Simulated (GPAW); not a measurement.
Computed P K edges (GPAW, LDA, full core hole (charged cell), supercells with 5.5 to 5.6 Å between holes, Gaussian full width 0.9 eV up to 4 eV, rising linearly to 3.5 eV at 25 eV) of these absorbers are given in random order:
A. BP (P6_3mc): 3 B at 1.96 Å and 1 B at 1.98 Å (tetrahedral, site symmetry 3m)
B. BP (F-43m): 4 B at 1.97 Å (tetrahedral, site symmetry -43m)

Energy from 2132.2 eV of photon energy (total-energy differences plus the lowest empty eigenvalue of the charged cell, less 15.8 eV, the free-atom term for the hole's spin); mean of 1 over the first 20 eV. In the free atom LDA prices this hole about 8 eV below PBE, which is itself good to a few eV.

| E (eV) | spectrum 1 | spectrum 2 |
| --- | --- | --- |
| -2.0 | 0.00 | 0.00 |
| -1.0 | 0.00 | 0.00 |
| 0.0 | 0.08 | 0.05 |
| 1.0 | 0.61 | 0.76 |
| 2.0 | 1.35 | 1.55 |
| 3.0 | 1.75 | 1.55 |
| 4.0 | 1.80 | 1.62 |
| 5.0 | 1.13 | 1.11 |
| 6.0 | 1.04 | 0.88 |
| 7.0 | 1.03 | 1.00 |
| 8.0 | 0.92 | 0.95 |
| 9.0 | 0.76 | 0.88 |
| 10.0 | 0.61 | 0.83 |
| 11.0 | 0.56 | 0.76 |
| 12.0 | 0.65 | 0.81 |
| 13.0 | 0.78 | 0.88 |
| 14.0 | 1.10 | 1.01 |
| 15.0 | 1.68 | 1.22 |
| 16.0 | 1.71 | 1.24 |
| 17.0 | 1.04 | 1.07 |
| 18.0 | 0.58 | 0.80 |
| 19.0 | 0.48 | 0.62 |
| 20.0 | 0.47 | 0.56 |
| 21.0 | 0.46 | 0.53 |
| 22.0 | 0.46 | 0.51 |
| 23.0 | 0.46 | 0.49 |
| 24.0 | 0.47 | 0.47 |
| 25.0 | 0.48 | 0.47 |
| 26.0 | 0.49 | 0.47 |

Question: Which spectrum belongs to which crystal?

Spectrum 1 is B (rising edge 2133.2 eV, maxima 3.6 eV (1.99) and 15.5 eV (1.82) above its zero). Spectrum 2 is A (rising edge 2133.2 eV, maxima 2.0 eV (1.61) and 3.6 eV (1.66) above its zero). After the best relative shift (up to 4 eV allowed) the shapes differ by 19 % r.m.s. (of the curve's own r.m.s. level). Between 0 and 20 eV on the axis shown, they part most near 15.6 eV, where BP (F-43m) is higher by 0.6. The rising edges coincide within 0.3 eV. The computed edges of the forms differ. How much of a difference is left by the finite cells wasn't tested for these crystals.

 Lifetime broadening is put in by hand, and intensities beyond about 20 eV depend on it. Meshes are coarse enough for small ripples in BP (P6_3mc) and BP (F-43m). All cells keep the holes under 6.5 Å apart, so shapes are probably not fully converged. The structures are entries of the Crystallography Open Database and the Materials Project (computed), used as given.

Measured cost of this study's runs, whether or not they are used above (GPAW, LDA, BP, cutoff 430 eV), on shared hosts:

| run | atoms | k-mesh | spectrum's k-mesh | empty bands | core hole | hardware | runs | wall time |
| --- | --- | --- | --- | --- | --- | --- | --- | --- |
| SCF | 2 | 9×9×9 | – | – | – | 4 MPI ranks of Arm Neoverse V1 | 1 | 3.2 s |
| SCF | 12 | 3×4×4 | – | – | – | 4 MPI ranks of Arm Neoverse V1 | 5 | 14 to 18 s each |
| core-level spectrum | 12 | 3×4×4 | 5×5×5 | 86 | FCH | 4 MPI ranks of Arm Neoverse V1 | 1 | 74 s |
| SCF | 4 | 9×9×5 | – | – | – | 4 MPI ranks of Intel Xeon Platinum 8488C (Sapphire Rapids) | 1 | 5.3 s |
| SCF | 12 | 4×4×4 | – | – | – | 4 MPI ranks of Intel Xeon Platinum 8488C (Sapphire Rapids) | 5 | 19 to 24 s each |
| core-level spectrum | 12 | 4×4×4 | 5×5×5 | 86 | FCH | 4 MPI ranks of Intel Xeon Platinum 8488C (Sapphire Rapids) | 1 | 80 s |

[Hosts, paths, dates, database ids (printed as entryN), source tags and the programs' standing remarks are cut or masked in the printed files.]
